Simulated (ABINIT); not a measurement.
# CaSe (Fm-3m): G0W0 with and without spin-orbit coupling

Is the spin-orbit change of the gap of CaSe (Fm-3m) the same in DFT and in GW?

Calculated with ABINIT 10.8.3; PBE and many-body steps on it, plane waves.

The database entry behind the starting cell differs from later determinations by our own check (0.1 to 0.3 % short, probably kX units), so it need not match the best structure at ambient conditions.

## Step 1: Set-up

It takes space group Fm-3m (No. 225, cubic). The conventional cell has a = 5.912 Å, b = 5.912 Å, c = 5.912 Å, α = 90.00°, β = 90.00°, γ = 90.00°. Nearest to Ca lie 6 Se at 2.96 Å. Nearest to Se lie 6 Ca at 2.96 Å. Farther neighbours and most contacts between anions are not listed.

The cell and positions come from the Crystallography Open Database and are kept as given unless a step says otherwise.

## Step 2: Empty states on the mesh, 4×4×4 mesh, 69 bands

This step: ABINIT 10.8.3; DFT, PBE, plane waves, norm-conserving pseudopotentials.

The sums over transitions need many empty states on a uniform mesh; this step solves for them.

Input file run.abi:

```
acell 3*1.0 Angstrom
rprim 
  -0.000000000000 2.956000000000 2.956000000000
  2.956000000000 -0.000000000000 2.956000000000
  2.956000000000 2.956000000000 -0.000000000000
ntypat 2
znucl 20 34
natom 2
typat 1 2
xred 
  0.000000000000 0.000000000000 0.000000000000
  0.500000000000 0.500000000000 0.500000000000
pp_dirpath "pseudos"
pseudos "Ca.upf, Se.upf"
ecut 48
ngkpt 4 4 4
nshiftk 1
shiftk 0 0 0
kptopt 1
chksymbreak 0
iscf -2
irdden 1
istwfk *1
nband 69
nbdbuf 6
tolwfr 1e-09
nstep 60
prtvol 0
indata_prefix "in"
outdata_prefix "out"
tmpdata_prefix "tmp"
```

The run is started by

```
> OMP_NUM_THREADS=1 mpirun -n 4 abinit run.abi > log
```

Numbers of over 12 decimals in the logs are rounded to 6 here.

Log:

```text
.Version 10.8.3 of ABINIT. v10.8.2 released Aug 2026.

 Symmetries : space group Fm -3 m (#225); Bravais cF (face-center cubic)
[... echo of the input left out ...]
== DATASET  1 ==================================================================
-   mpi_nproc: 4, omp_nthreads: 1 (-1 if OMP is not activated)

--- !DatasetInfo
iteration_state: {dtset: 1, }
dimensions: {natom: 2, nkpt: 8, mband: 69, nsppol: 1, nspinor: 1, nspden: 1, mpw: 5577, }
cutoff_energies: {ecut:  48.0, pawecutdg:  -1.0, }
[...]
1.55606    1.55606    1.55606    1.62761    1.64145    1.64448    1.64448    1.64448
   1.64557    1.64557    1.64557    1.69078    1.69078    1.70857    1.70857    1.70859
   1.75374    1.75374    1.75375    1.77813    1.77813
 prteigrs : prtvol=0 or 1, do not print more k-points.

== END DATASET(S) ==============================================================
================================================================================

 -outvars: echo values of variables after computation  --------
            nband          69
             nkpt           8
          spgroup         225
 [... the other variables as echoed above ...]

 Calculation completed.
```

It took 35 s on 4 MPI ranks of Arm Neoverse N1, shared host; peak memory 0.33 GiB.

Numbers from this step:

| Property | Result |
| --- | --- |
| gap | 2.028 eV |
| k of the valence top | 0, 0, 0 |
| k of the conduction bottom | 0.5, 0.5, 0 |
| least direct gap | 2.963 eV |
| k points computed | 8 |
| lowest point of the top converged band, above the valence top | 41.68 eV |

On this mesh the gap is 2.028 eV.

The density comes from a self-consistent run that is not shown.

## Step 3: Screening, 4×4×4 mesh, 63 bands, screening to 119.7 eV

The RPA dielectric matrix is built and inverted for each q.

This step: RPA screening on PBE, plane waves, norm-conserving pseudopotentials.

Changes to run.abi since step 2:

```diff
@@ -20,10 +20,11 @@
 chksymbreak 0
-iscf -2
-irdden 1
 istwfk *1
-nband 69
-nbdbuf 6
-tolwfr 1e-09
-nstep 60
-prtvol 0
+occopt 1
+irdwfk 1
+optdriver 3
+nband 63
+ecuteps 4.4
+inclvkb 0
+awtr 1
+symchi 1
 indata_prefix "in"
```

Log:

```text
.Version 10.8.3 of ABINIT. v10.8.2 released Aug 2026.

 Symmetries : space group Fm -3 m (#225); Bravais cF (face-center cubic)
[... echo of the input left out ...]
== DATASET  1 ==================================================================
-   mpi_nproc: 4, omp_nthreads: 1 (-1 if OMP is not activated)

--- !DatasetInfo
iteration_state: {dtset: 1, }
dimensions: {natom: 2, nkpt: 8, mband: 63, nsppol: 1, nspinor: 1, nspden: 1, mpw: 5577, }
cutoff_energies: {ecut:  48.0, pawecutdg:  -1.0, }
electrons: {nelect:   3.40000000E+01, charge:   0.00000000E+00, occopt:   1.00000000E+00, tsmear:   1.00000000E-02, }

 SCREENING: Calculation of the susceptibility and dielectric matrices

 Based on a program developped by R.W. Godby, V. Olevano, G. Onida, and L. Reining.
 Incorporated in ABINIT by V. Olevano, G.-M. Rignanese, and M. Torrent.
.Using double precision arithmetic ; gwpc =  8

[... cell and pseudopotentials left out ...]
--------------------------------------------------------------------------------

 ==== K-mesh for the wavefunctions ====
 Number of points in the irreducible wedge :     8
[... list of points left out ...]
 Together with 48 symmetry operations and time-reversal symmetry
 yields    64 points in the full Brillouin Zone.

 ==== Q-mesh for the screening function ====
 Number of points in the irreducible wedge :     8
[... list of points left out ...]
 Together with 48 symmetry operations and time-reversal symmetry
 yields    64 points in the full Brillouin Zone.

 setmesh: FFT mesh size selected  =    32x   32x   32
          total number of points  =        32768

 vcoul_init : cutoff-mode = AUXILIARY_FUNCTION
 q-points for optical limit:   1
     1)      0.000010    0.000020    0.000030

- screening: taking advantage of time-reversal symmetry
- Maximum band index for partially occupied states nbvw = 17
- Remaining bands to be divided among processors   nbcw = 46
- Number of bands treated by each node ~11

 Number of electrons calculated from density =   34.0000; Expected =   34.0000
 average of density, n =  0.097530
 r_s =    1.3477
 omega_plasma =   30.1249 [eV]

 calculating chi0 at frequencies [eV] :
  1    0.000000E+00    0.000000E+00
  2    0.000000E+00    3.012487E+01

--------------------------------------------------------------------------------
  q-point number  1        q = ( 0.000000, 0.000000, 0.000000) [r.l.u.]
--------------------------------------------------------------------------------
[... chi0 elements left out ...]
 For q-point:  0.000010 0.000020 0.000030
  dielectric constant =   6.5628
  dielectric constant without local fields =   7.7623

  Average fulfillment of the sum rule on Im[epsilon] for q-point    1 :     33.16  [%]
[... wings left out ...]
  q-point number  2        q = ( 0.250000, 0.000000, 0.000000) [r.l.u.]
--------------------------------------------------------------------------------
[... chi0 elements left out ...]
  Average fulfillment of the sum rule on Im[epsilon] for q-point    2 :     40.43  [%]

 [... 6 further q-points ...]
```

Elapsed: 38 s, on 4 MPI ranks; peak memory 0.88 GiB; 2.5 min of CPU time.

This step gave:

| Property | Result |
| --- | --- |
| ε∞ with local fields, on this mesh, along the program's q direction | 6.563 |
| the same without local fields | 7.762 |
| plasma frequency | 30.12 eV |
| plane waves in the screening matrix | 169 |

Local fields lower ε∞ by 15 %. On a Γ-centred mesh this coarse the value itself is usually too large, while a short band sum pulls it down.

## Step 4: Scalar-relativistic

The self-energy is evaluated for the states that the input lists, and the levels follow from it, in one-shot runs by the linearised quasiparticle equation.

This step: G0W0 on PBE, plane waves, norm-conserving pseudopotentials.

Changes to run.abi since step 3:

```diff
@@ -23,8 +23,17 @@
 irdwfk 1
-optdriver 3
+optdriver 4
 nband 63
+gwcalctyp 0
+ecutsigx 48
+symsigma 1
+nkptgw 2
+kptgw 
+  0.0000000000 0.0000000000 0.0000000000
+  0.5000000000 0.5000000000 0.0000000000
+bdgw 
+  15 21
+  16 19
 ecuteps 4.4
-inclvkb 0
-awtr 1
-symchi 1
+irdscr 1
+ppmodel 1
 indata_prefix "in"
```

Log:

```text
.Version 10.8.3 of ABINIT. v10.8.2 released Aug 2026.

 Symmetries : space group Fm -3 m (#225); Bravais cF (face-center cubic)
[... echo of the input left out ...]
== DATASET  1 ==================================================================
-   mpi_nproc: 4, omp_nthreads: 1 (-1 if OMP is not activated)

--- !DatasetInfo
iteration_state: {dtset: 1, }
dimensions: {natom: 2, nkpt: 8, mband: 63, nsppol: 1, nspinor: 1, nspden: 1, mpw: 5577, }
cutoff_energies: {ecut:  48.0, pawecutdg:  -1.0, }
electrons: {nelect:   3.40000000E+01, charge:   0.00000000E+00, occopt:   1.00000000E+00, tsmear:   1.00000000E-02, }

 SIGMA: Calculation of the GW corrections

 Based on a program developped by R.W. Godby, V. Olevano, G. Onida, and L. Reining.
 Incorporated in ABINIT by V. Olevano, G.-M. Rignanese, and M. Torrent.
.Using double precision arithmetic ; gwpc =  8

[... cell and pseudopotentials left out ...]
--------------------------------------------------------------------------------

 ==== K-mesh for the wavefunctions ====
 Number of points in the irreducible wedge :     8
[... list of points left out ...]
 Together with 48 symmetry operations and time-reversal symmetry
 yields    64 points in the full Brillouin Zone.

 ==== Q-mesh for screening function ====
 Number of points in the irreducible wedge :     8
[... list of points left out ...]
 Together with 48 symmetry operations and time-reversal symmetry
 yields    64 points in the full Brillouin Zone.

 vcoul_init : cutoff-mode = AUXILIARY_FUNCTION
 q-points for optical limit:   1
     1)      0.000010    0.000020    0.000030
 setmesh: FFT mesh size selected  =    50x   50x   50
          total number of points  =       125000

 Number of electrons calculated from density =   34.0000; Expected =   34.0000
 average of density, n =  0.097530
 r_s =    1.3477
 omega_plasma =   30.1249 [eV]

 === KS Band Gaps ===
  >>>> For spin  1
   Minimum direct gap =   2.9629 [eV], located at k-point      :   0.5000  0.5000  0.0000
   Fundamental gap    =   2.0283 [eV], Top of valence bands at :   0.0000  0.0000  0.0000
                                       Bottom of conduction at :   0.5000  0.5000  0.0000
 SIGMA fundamental parameters:
 PLASMON POLE MODEL  1
 number of plane-waves for SigmaX                 5577
 number of plane-waves for SigmaC and W            169
 number of plane-waves for wavefunctions          5577
 number of bands                                    63
 number of independent spin polarizations            1
 number of spinorial components                      1
 number of k-points in IBZ                           8
 number of q-points in IBZ                           8
 number of symmetry operations                      48
 number of k-points in BZ                           64
 number of q-points in BZ                           64
 number of frequencies for dSigma/dE                 9
 frequency step for dSigma/dE [eV]                0.25
 number of omega for Sigma on real axis              0
 max omega for Sigma on real axis  [eV]           0.00
 zcut for avoiding poles [eV]                     0.10

 EPSILON^-1 parameters (SCR file):
 dimension of the eps^-1 matrix on file            169
 dimension of the eps^-1 matrix used               169
 number of plane-waves for wavefunctions          5577
 number of bands                                    63
 number of q-points in IBZ                           8
 number of frequencies                               2
 number of real frequencies                          1
 number of imag frequencies                          1

 matrix elements of self-energy operator (all in [eV])

 Perturbative Calculation

--- !SelfEnergy_ee
iteration_state: {dtset: 1, }
kpoint     : [   0.000,    0.000,    0.000, ]
spin       : 1
KS_gap     :    3.355
QP_gap     :    4.321
Delta_QP_KS:    0.967
data: !SigmaeeData |
     Band     E0 <VxcDFT>   SigX SigC(E0)      Z dSigC/dE  Sig(E)    E-E0       E
       15   4.816 -14.110 -16.674   1.961   0.808  -0.237 -14.598  -0.488   4.328
       16   4.816 -14.110 -16.674   1.961   0.808  -0.237 -14.598  -0.488   4.328
       17   4.816 -14.110 -16.674   1.961   0.808  -0.237 -14.598  -0.488   4.328
       18   8.170 -10.368  -6.204  -3.588   0.831  -0.203  -9.889   0.479   8.649
       19   8.524 -12.106  -6.166  -4.114   0.818  -0.223 -10.613   1.493  10.017
       20   8.524 -12.106  -6.166  -4.114   0.818  -0.223 -10.613   1.493  10.017
       21   8.524 -12.106  -6.166  -4.114   0.818  -0.223 -10.613   1.493  10.017

--- !SelfEnergy_ee
iteration_state: {dtset: 1, }
kpoint     : [   0.500,    0.500,    0.000, ]
spin       : 1
KS_gap     :    2.963
QP_gap     :    4.539
Delta_QP_KS:    1.576
data: !SigmaeeData |
     Band     E0 <VxcDFT>   SigX SigC(E0)      Z dSigC/dE  Sig(E)    E-E0       E
       16   3.881 -13.292 -16.275   2.151   0.805  -0.243 -13.962  -0.669   3.212
       17   3.881 -13.292 -16.275   2.151   0.805  -0.243 -13.962  -0.669   3.212
       18   6.844 -10.081  -5.392  -3.593   0.827  -0.210  -9.174   0.906   7.750
       19   9.854 -15.028  -8.155  -4.212   0.811  -0.233 -12.869   2.159  12.013

== END DATASET(S) ==============================================================
================================================================================

 -outvars: echo values of variables after computation  --------
           etotal      0.0000000000E+00
            nband          63
             nkpt           8
          spgroup         225
 [... the other variables as echoed above ...]

 Calculation completed.
```

Run time: 11 s. Hardware: 4 MPI ranks; peak memory 1.1 GiB; 44 s of CPU time.

Numbers from this step:

- G0W0 gap on the points computed: 3.422 eV
- starting gap on the mesh: 2.028 eV
- k of the valence top: 0, 0, 0
- k of the conduction bottom: 0.5, 0.5, 0
- Z at the valence top: 0.808
- Z at the conduction bottom: 0.827
- least direct G0W0 gap on the computed points: 4.321 eV

The gap on the mesh goes from 2.03 eV to 3.42 eV, a correction of +1.39 eV.

## Step 5: Empty states on the mesh, 4×4×4 mesh, 138 bands

This step: DFT, PBE with spin-orbit coupling, plane waves, norm-conserving pseudopotentials.

Changes to run.abi since step 4:

```diff
@@ -15,2 +15,3 @@
 ecut 48
+nspinor 2
 ngkpt 4 4 4
@@ -20,20 +21,10 @@
 chksymbreak 0
+iscf -2
+irdden 1
 istwfk *1
-occopt 1
-irdwfk 1
-optdriver 4
-nband 63
-gwcalctyp 0
-ecutsigx 48
-symsigma 1
-nkptgw 2
-kptgw 
-  0.0000000000 0.0000000000 0.0000000000
-  0.5000000000 0.5000000000 0.0000000000
-bdgw 
-  15 21
-  16 19
-ecuteps 4.4
-irdscr 1
-ppmodel 1
+nband 138
+nbdbuf 12
+tolwfr 1e-09
+nstep 60
+prtvol 0
 indata_prefix "in"
```

Log:

```text
.Version 10.8.3 of ABINIT. v10.8.2 released Aug 2026.

 Symmetries : space group Fm -3 m (#225); Bravais cF (face-center cubic)
[... echo of the input left out ...]
== DATASET  1 ==================================================================
-   mpi_nproc: 4, omp_nthreads: 1 (-1 if OMP is not activated)

--- !DatasetInfo
iteration_state: {dtset: 1, }
dimensions: {natom: 2, nkpt: 8, mband: 138, nsppol: 1, nspinor: 2, nspden: 1, mpw: 5577, }
cutoff_energies: {ecut:  48.0, pawecutdg:  -1.0, }
[...]
1.69090    1.69090    1.70483    1.70483    1.71045    1.71045    1.71046    1.71046
   1.75372    1.75372    1.75372    1.75372    1.75373    1.75373    1.77812    1.77812
   1.77812    1.77812
 prteigrs : prtvol=0 or 1, do not print more k-points.

== END DATASET(S) ==============================================================
================================================================================

 -outvars: echo values of variables after computation  --------
            nband         138
             nkpt           8
          spgroup         225
 [... the other variables as echoed above ...]

 Calculation completed.
```

Wall time 3.1 min (4 MPI ranks); peak memory 0.55 GiB; 12 min of CPU time.

Numbers from this step:

```
gap                                                           : 1.892 eV
k of the valence top                                          : 0, 0, 0
k of the conduction bottom                                    : 0.5, 0.5, 0
least direct gap                                              : 2.847 eV
k points computed                                             : 8
lowest point of the top converged band, above the valence top : 41.59 eV
```

On this mesh the gap is 1.892 eV.

The density comes from a self-consistent run that is not shown, made with spin-orbit coupling and fully relativistic files.

## Step 6: Screening, 4×4×4 mesh, 126 bands, screening to 119.7 eV

This step: RPA screening on PBE with spin-orbit coupling, plane waves, norm-conserving pseudopotentials.

Changes to run.abi since step 5:

```diff
@@ -21,10 +21,11 @@
 chksymbreak 0
-iscf -2
-irdden 1
 istwfk *1
-nband 138
-nbdbuf 12
-tolwfr 1e-09
-nstep 60
-prtvol 0
+occopt 1
+irdwfk 1
+optdriver 3
+nband 126
+ecuteps 4.4
+inclvkb 0
+awtr 1
+symchi 1
 indata_prefix "in"
```

Log:

```text
.Version 10.8.3 of ABINIT. v10.8.2 released Aug 2026.

 Symmetries : space group Fm -3 m (#225); Bravais cF (face-center cubic)
[... echo of the input left out ...]
== DATASET  1 ==================================================================
-   mpi_nproc: 4, omp_nthreads: 1 (-1 if OMP is not activated)

--- !DatasetInfo
iteration_state: {dtset: 1, }
dimensions: {natom: 2, nkpt: 8, mband: 126, nsppol: 1, nspinor: 2, nspden: 1, mpw: 5577, }
cutoff_energies: {ecut:  48.0, pawecutdg:  -1.0, }
electrons: {nelect:   3.40000000E+01, charge:   0.00000000E+00, occopt:   1.00000000E+00, tsmear:   1.00000000E-02, }

 SCREENING: Calculation of the susceptibility and dielectric matrices

 Based on a program developped by R.W. Godby, V. Olevano, G. Onida, and L. Reining.
 Incorporated in ABINIT by V. Olevano, G.-M. Rignanese, and M. Torrent.
.Using double precision arithmetic ; gwpc =  8

[... cell and pseudopotentials left out ...]
--------------------------------------------------------------------------------

 ==== K-mesh for the wavefunctions ====
 Number of points in the irreducible wedge :     8
[... list of points left out ...]
 Together with 48 symmetry operations and time-reversal symmetry
 yields    64 points in the full Brillouin Zone.

 ==== Q-mesh for the screening function ====
 Number of points in the irreducible wedge :     8
[... list of points left out ...]
 Together with 48 symmetry operations and time-reversal symmetry
 yields    64 points in the full Brillouin Zone.

 setmesh: FFT mesh size selected  =    32x   32x   32
          total number of points  =        32768

 vcoul_init : cutoff-mode = AUXILIARY_FUNCTION
 q-points for optical limit:   1
     1)      0.000010    0.000020    0.000030

- screening: taking advantage of time-reversal symmetry
- Maximum band index for partially occupied states nbvw = 34
- Remaining bands to be divided among processors   nbcw = 92
- Number of bands treated by each node ~23

 Number of electrons calculated from density =   34.0000; Expected =   34.0000
 average of density, n =  0.097530
 r_s =    1.3477
 omega_plasma =   30.1249 [eV]

 calculating chi0 at frequencies [eV] :
  1    0.000000E+00    0.000000E+00
  2    0.000000E+00    3.012487E+01

--------------------------------------------------------------------------------
  q-point number  1        q = ( 0.000000, 0.000000, 0.000000) [r.l.u.]
--------------------------------------------------------------------------------
[... chi0 elements left out ...]
 For q-point:  0.000010 0.000020 0.000030
  dielectric constant =   6.5878
  dielectric constant without local fields =   7.7886

  Average fulfillment of the sum rule on Im[epsilon] for q-point    1 :     33.16  [%]
[... wings left out ...]
  q-point number  2        q = ( 0.250000, 0.000000, 0.000000) [r.l.u.]
--------------------------------------------------------------------------------
[... chi0 elements left out ...]
  Average fulfillment of the sum rule on Im[epsilon] for q-point    2 :     40.48  [%]

 [... 6 further q-points ...]
```

Elapsed: 5.2 min, on 4 MPI ranks; peak memory 2.5 GiB; 21 min of CPU time.

Numbers from this step:

| Quantity | Value |
| --- | --- |
| ε∞ with local fields, on this mesh, along the program's q direction | 6.588 |
| the same without local fields | 7.789 |
| plasma frequency | 30.12 eV |
| plane waves in the screening matrix | 169 |

[end of part 1 of 2]

[Paths, hosts, dates, memory and timing lines, banners, echoed tables and standing remarks are left out of the program output.]

[Logs are printed without paths, hosts, clocks, repeated set-up lines and the standing remarks that a program may print on its own settings, such as how far it seeks lower states.]

[Runs of the session that timed out or met a known fault of the program may be left out.]

[Hosts, paths, dates, database ids (printed as entryN), source tags and the programs' standing remarks are cut or masked in the printed files.]

[G0W0 gaps are taken among the corrected bands and points alone; a level outside them can change the order at an edge.]

[Where the unnamed code stands beside ABINIT at settings called matched, ABINIT's density can come from a denser mesh and the files from another edition; pairs whose starting gaps differed by over 0.03 eV were left out, so agreement reads better than it is.]
